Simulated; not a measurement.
# Al3Ga5N8 (Al on 38 % of the Ga sites, one arrangement): spectral function in the small cell's zone, part 3 of 4

How much of the parent's band structure survives the second element in Al3Ga5N8 (Al on 38 % of the Ga sites, one arrangement)?

DFT, PBEsol, plane-wave PAW, default files, scalar-relativistic.

So far: The structure; Relaxation; Effective bands.

The structure was built from a prototype and need not be the compound's stable phase.

The database entry behind the starting cell differs from later determinations by our own check (inner coordinate u about 0.002 short), so it need not match the best structure at ambient conditions.

### Step 3. Effective bands (continued)

Broadened DOS, unweighted empty DOS against E, zero at the valence-band maximum; read off at these points:

E (eV), broadened DOS, unweighted empty DOS (states/eV/cell) and a bar:
```
    -0.94       0.00 
    -0.74       0.00 
    -0.54       0.00 
    -0.34       0.00 
    -0.04       0.00 
     0.16       0.00 
     0.36       0.00 
     0.56       0.00 
     0.76       0.00 
     0.96       0.00 
     1.16       0.00 
     1.36       0.00 
     1.66       0.00 
     1.86       0.00 
     2.06       0.00 
     2.26       0.01 
     2.46       0.04 
     2.66       0.06 
     2.86       0.04 
     3.16       0.03 
     3.36       0.15 #
     3.56       0.43 ##
     3.76       0.65 ##
     3.96       0.57 ##
     4.16       0.63 ##
     4.36       1.29 #####
     4.66       3.49 #############
     4.86       5.04 ###################
     5.06       5.93 ######################
     5.26       6.68 #########################
     5.46       7.58 ############################
     5.66       8.01 ##############################
     5.86       7.83 #############################
     6.06       7.20 ###########################
     6.36       5.60 #####################
     6.56       5.08 ###################
     6.76       4.94 ##################
     6.96       4.72 ##################
```

The spectra weight each projected shell by its atomic cross section (Dirac–Hartree–Slater) and angular factor, for unpolarised light with the analyser at 60° from the beam. Broadening, on top of any smearing of the DOS itself: a Gaussian of 0.3 eV and a Lorentzian of 0.05 eV plus 0 times the binding energy (full widths), Fermi edge at 300 K. Curves are cut 10 eV under the photon energy, above any shell that the free atom's threshold puts out of reach, or at the lower edge of the window: 10.9 eV at 21.2 eV, 17.5 eV at 100 eV, 17.5 eV at 1486.7 eV, 17.5 eV at 2984.3 eV and 17.5 eV at 8047.8 eV. Dipole terms alone, which is rough above 3 keV; no background, satellites or final-state effects.

How the area divides among the shells (%):

| shell | 21.2 eV | 100 eV | 1486.7 eV | 2984.3 eV | 8047.8 eV |
| --- | --- | --- | --- | --- | --- |
| Al 3s | 0.2 | 0.2 | 0.7 | 1.5 | 3.1 |
| Ga 4s | 0.0 | 0.3 | 2.9 | 8.1 | 28.8 |
| Ga 4p | 1.6 | 0.1 | 1.9 | 3.5 | 5.8 |
| Ga 3d | 0.0 | 80.7 | 85.3 | 73.6 | 42.3 |
| N 2s | 0.0 | 5.7 | 7.9 | 12.3 | 19.4 |
| N 2p | 98.1 | 12.6 | 1.1 | 0.8 | 0.5 |

States with weight above 0.08 nearest the zero at Γ of the zone, within the window kept, -6.9 to 8.1 eV (levels that the program groups as degenerate share a row):

| E (eV) | weight, total |
| --- | --- |
| -1.00 | 0.80 |
| -0.96 | 0.92 |
| -0.88 | 0.17 |
| -0.09 | 0.93 |
| -0.05 | 0.95 |
| 0.00 | 0.95 |
| 2.67 | 0.97 |
| 4.47 | 0.21 |
| 4.54 | 0.15 |
| 5.11 | 0.36 |

States with weight above 0.08 nearest the zero at M of the zone, within the window kept, -6.9 to 8.1 eV (levels that the program groups as degenerate share a row):

| E (eV) | weight, total |
| --- | --- |
| -3.95 | 0.09 |
| -3.45 | 0.11 |
| -2.56 | 0.90 |
| -2.55 | 0.09 |
| -2.18 | 0.19 |
| -2.11 | 0.75 |
| -1.00 | 0.69 |
| -0.90 | 0.10 |
| -0.55 | 0.12 |
| -0.41 | 0.11 |

States with weight above 0.08 nearest the zero at K of the zone, within the window kept, -6.9 to 8.1 eV (levels that the program groups as degenerate share a row):

| E (eV) | weight, total |
| --- | --- |
| -5.22 | 0.98 |
| -5.09 | 0.71 |
| -5.02 | 0.50 |
| -4.88 | 0.17 |
| -4.40 | 0.15 |
| -4.21 | 0.44 |
| -2.86 | 0.94 |
| -2.82 | 0.95 |
| -2.65 | 0.97 |
| 4.94 | 0.94 |

States with weight above 0.08 nearest the zero at A of the zone, within the window kept, -6.9 to 8.1 eV (levels that the program groups as degenerate share a row):

| E (eV) | weight, total |
| --- | --- |
| -3.95 | 0.20 |
| -3.73 | 0.76 |
| -3.45 | 0.86 |
| -1.00 | 0.17 |
| -0.65 | 0.95 |
| -0.55 | 0.86 |
| -0.43 | 0.94 |
| -0.41 | 0.87 |
| 4.53 | 0.10 |
| 4.80 | 0.64 |

The largest force component on a free atom is 0.020 eV/Å, so the atoms are at rest for these settings too.

### Step 4. An end member: AlN

The levels are followed along a path through the zone.

System of this step: AlN. It takes space group P6_3mc (No. 186, hexagonal). Conventional cell: a = 3.113 Å, b = 3.113 Å, c = 4.981 Å, α = 90.00°, β = 90.00°, γ = 120.00°. Nearest to Al lie 4 N at 1.89 Å. N has 4 Al at 1.89 Å nearest. Farther neighbours and most contacts between anions are not listed.

The pure end member fixes one end of the scale.

input.yaml reads:

```yaml
crystal:
  lattice:
    - [3.113, 0.0, 0.0]
    - [-1.5565, 2.695937082, 0.0]
    - [0.0, 0.0, 4.981]
  atoms:
    - { symbol: Al, position: [0.6666666667, 0.3333333333, 0.5] }
    - { symbol: Al, position: [0.3333333333, 0.6666666667, 0.0] }
    - { symbol: "N", position: [0.6666666667, 0.3333333333, 0.88] }
    - { symbol: "N", position: [0.3333333333, 0.6666666667, 0.38] }
kpoints:
  mp_grid: { grid: [12, 12, 6] }
  band_path:
    path:
      - [0.0, 0.0, 0.0]
      - [0.5, 0.0, 0.0]
      - [0.333333, 0.333333, 0.0]
      - [0.0, 0.0, 0.0]
      - [0.0, 0.0, 0.5]
      - [0.5, 0.0, 0.5]
      - [0.333333, 0.333333, 0.5]
    npoints: 11
scf:
  occupations: { method: fermi_dirac, width: 0.02 }
  n_extra_bands: 12
hamiltonian:
  xc: pbesol
  pseudopotentials: { kind: paw }
output:
  forces: true
  stress: true
  dos:
    projected: true
    de: 0.05
    e_range: [-30, 12]
    nscf_kmesh: { grid: [18, 18, 8] }
  fatbands: true
```

Started as:

```bash
$ dft run input.yaml --threads 8 --pin off --max-ram 12288MiB --backend cpu --events-out ev --progress --plain --runs-dir out
```

Numbers of over 12 decimals in the logs are rounded to 6 here.

The program printed:

```text
[...]
Crystal: 4 atoms, lattice volume = 41.803 Å³
Basis set: ecut = 420 eV, 809 PW (Γ), exchange–correlation on 48×48×72 points (8 copies of the dense FFT grid, shifted against one another)
Bands: 20, of which v1, the nominal top of the filled ones, is band 8 counted from 1 (7 counted from 0)
Symmetry: 12 space group operations
[...]
k-points: 76 of 864 (time reversal used)
[...]
SCF iter   1: F=—  HF=-1811.929278 eV  |F-HF|=—  |Δ(HF+E_count)|=         —  Δρ=1.04e-2  dr2=4.83e-2  ethr=1.77e-3  ⟨swp⟩=5.9  Hψ=8254  notcnv=0  defer=12
[...]
SCF iter   6: F=-1811.915272 eV  HF=-1811.915272 eV  |F-HF|=7.07e-11  |Δ(HF+E_count)|=   1.31e-9  Δρ=6.43e-7  dr2=1.16e-10  ethr=9.73e-12  ⟨swp⟩=5.3  Hψ=6725  notcnv=0
SCF 1 converged in 6 iterations: F = -1811.915272 eV  dr2 = 1.16e-10
[...]
SCF converged after 6 iterations
Free energy (F): -1811.915272 eV
[...]
Internal energy: -1811.915272 eV  (E = F + TS)
E sigma→0 (E₀):  -1811.915272 eV
Fermi energy:    9.093403 eV
[...]
--- Forces (eV/Å), atoms counted from 1 ---
  atom   1  Al     0.00000000     0.00000000    -0.13038119
  atom   2  Al     0.00000000    -0.00000000    -0.13038119
  atom   3  N     -0.00000000    -0.00000000     0.13036946
  atom   4  N     -0.00000000     0.00000000     0.13036946
  max |Σ_I F_I| component: 2.35e-5 eV/Å
--- Stress (GPa, compression-positive) ---
       -0.242181      -0.000000      -0.000000
        0.000000      -0.242181       0.000000
       -0.000000       0.000000       1.223438
  P = ⅓ Tr σ = 0.2464 GPa (2.464 kbar)
--- Band table (eV; the first three rows and the last of 76) ---
  k-point 0: bands = [... 4 lower, 6.1856, 6.8407, 6.8407, 7.0206, 11.1532, 13.5910, 17.5229, 18.0748, ... 8 higher]
  k-point 1: bands = [... 4 lower, 6.2274, 6.4141, 6.7942, 6.7942, 11.6477, 13.6580, 17.3502, 18.0420, ... 8 higher]
  k-point 2: bands = [... 4 lower, 6.3422, 6.3422, 6.6694, 6.6694, 12.5967, 13.7191, 17.0775, 18.0828, ... 8 higher]
  k-point 75: bands = [... 4 lower, 3.1435, 3.1435, 6.2361, 6.2361, 14.3246, 14.3246, 14.7751, 14.7751, ... 8 higher]
```

The job ended after 4.4 s (8 threads of Arm Neoverse N1, shared host; peak memory 0.43 GiB; 32 s of CPU time).

Numbers from this step:

```
free energy                                    : -1811.9153 eV
Fermi energy                                   : 9.093 eV
symmetry operations                            : 12
pressure                                       : 0.2464 GPa
gap on the k-mesh                              : 4.133 eV
share of occupied states in no projected shell : 0.0073 of the occupied states in the window
gap on the path                                : 4.133 eV
least direct gap on the path                   : 4.133 eV
valence top on path                            : 0 eV
```

Electronic bands along the path, in eV, zero at the valence-band maximum; v1 is the highest filled band, c1 the lowest empty one:

| point | v4 | v3 | v2 | v1 | c1 | c2 |
| --- | --- | --- | --- | --- | --- | --- |
| Γ | -0.83 | -0.18 | -0.18 | 0.00 | 4.13 | 6.57 |
| 0.45 of the way | -2.19 | -1.47 | -0.35 | -0.34 | 5.98 | 7.66 |
| M | -3.36 | -2.08 | -1.79 | -0.66 | 5.69 | 5.70 |
| 0.45 of the way | -3.15 | -2.88 | -1.86 | -1.39 | 5.44 | 6.84 |
| K | -3.78 | -2.44 | -2.40 | -2.40 | 4.91 | 8.25 |
| 0.55 of the way | -3.07 | -1.50 | -0.74 | -0.48 | 6.50 | 7.71 |
| Γ | -0.83 | -0.18 | -0.18 | 0.00 | 4.13 | 6.57 |
| 0.45 of the way | -0.76 | -0.76 | -0.26 | -0.26 | 4.96 | 6.68 |
| A | -0.52 | -0.52 | -0.52 | -0.52 | 6.38 | 6.38 |
| 0.45 of the way | -1.56 | -1.56 | -0.95 | -0.95 | 6.58 | 6.58 |
| L | -1.45 | -1.45 | -1.36 | -1.36 | 5.20 | 5.20 |
| 0.55 of the way | -2.90 | -2.90 | -0.90 | -0.90 | 6.18 | 6.18 |
| H | -3.88 | -3.88 | -0.78 | -0.78 | 7.30 | 7.30 |

Of the projections kept (Al s, Al p, N s, N p, not projected), the largest for each band there; the rest of the weight can lie on other orbitals:

| point | v4 | v3 | v2 | v1 | c1 | c2 |
| --- | --- | --- | --- | --- | --- | --- |
| Γ | N p 0.90 | N p 0.97 | N p 0.97 | N p 0.97 | N s 0.49 | Al s 0.37 |
| M | N p 0.73 | N p 0.78 | N p 0.75 | N p 0.92 | Al p 0.56 | Al p 0.48 |
| K | N p 0.68 | N p 0.83 | N p 0.76 | N p 0.76 | Al p 0.64 | Al p 0.48 |
| Γ | N p 0.90 | N p 0.97 | N p 0.97 | N p 0.97 | N s 0.49 | Al s 0.37 |
| A | N p 0.94 | N p 0.94 | N p 0.94 | N p 0.94 | N s 0.35 | N s 0.35 |
| L | N p 0.83 | N p 0.83 | N p 0.86 | N p 0.86 | Al p 0.60 | Al p 0.60 |

The electronic bands as a text plot (rows in eV):

```
    8.0 |    ++          ++++++   ++++
    7.4 |   +  +        +      ++     +                         +
    6.8 |+++    +      +         ++    ++++++++ +++++          +
    6.2 |     +++++  ++        ++  +         +++     ++      ++
    5.6 |    +    ++++++      +     ++      +          ++  ++
    5.0 |   +           ++++++        +    +             ++
    4.4 |+++                           ++++
    3.8 |
    3.2 |
    2.6 |
    2.0 |
    1.4 |
    0.8 |
    0.2 |***                          ***
   -0.4 |************             ***************
   -1.0 |****   **   **        **************   *******    ******
   -1.6 |  ****** *******    **** * ***     *     **********
   -2.2 |     *  ****** ****** *** ***                      *
   -2.8 |    * *       **** * *    *         **              *
   -3.4 |     * ** *******  **   **            *****          *
   -3.9 |      * *****************           **     **         **
   -4.5 |       **           **  *          *         *
   -5.1 |     **  ** ********     **       *           **    ****
   -5.7 |*****      *               *******              ****
         Γ          M      K            Γ     A           L     H
```

Recipe: projected DOS times atomic cross section and asymmetry factor (linear light, 0° from the polarisation), occupied states only, Fermi edge at 300 K, a Lorentzian width of 0.05 eV growing by 0.03 eV per eV of binding energy, and a resolution of 0.15 eV. Curves are cut 10 eV under the photon energy, above any shell that the free atom's threshold puts out of reach, or at the lower edge of the window: 11.2 eV at 21.2 eV, 16.6 eV at 100 eV, 16.6 eV at 1486.7 eV, 16.6 eV at 2150 eV and 16.6 eV at 5950 eV. Matrix elements of the solid and inelastic losses aren't modelled, nor non-dipole terms, which matter above 3 keV.

How the area divides among the shells (%):

| shell | 21.2 eV | 100 eV | 1486.7 eV | 2150 eV | 5950 eV |
| --- | --- | --- | --- | --- | --- |
| Al 3s | 0.6 | 2.8 | 17.9 | 20.6 | 27.6 |
| Al 3p | 0.1 | 4.4 | 3.2 | 2.4 | 1.0 |
| N 2s | 0.0 | 30.9 | 73.4 | 73.5 | 70.4 |
| N 2p | 99.3 | 61.8 | 5.6 | 3.6 | 1.0 |

At this level the gap is 4.13 eV on the path.

(Part 3 of 4 ends here.)

[Logs are printed without paths, hosts, clocks, repeated set-up lines and the standing remarks that a program may print on its own settings, such as how far it seeks lower states.]

[Hosts, paths, dates, database ids (printed as entryN), source tags and the programs' standing remarks are cut or masked in the printed files.]

[Maps of the electrostatic potential energy from the program leave out the sawtooth potential of an applied field or a dipole correction, so their vacuum need not be flat; work functions include it.]
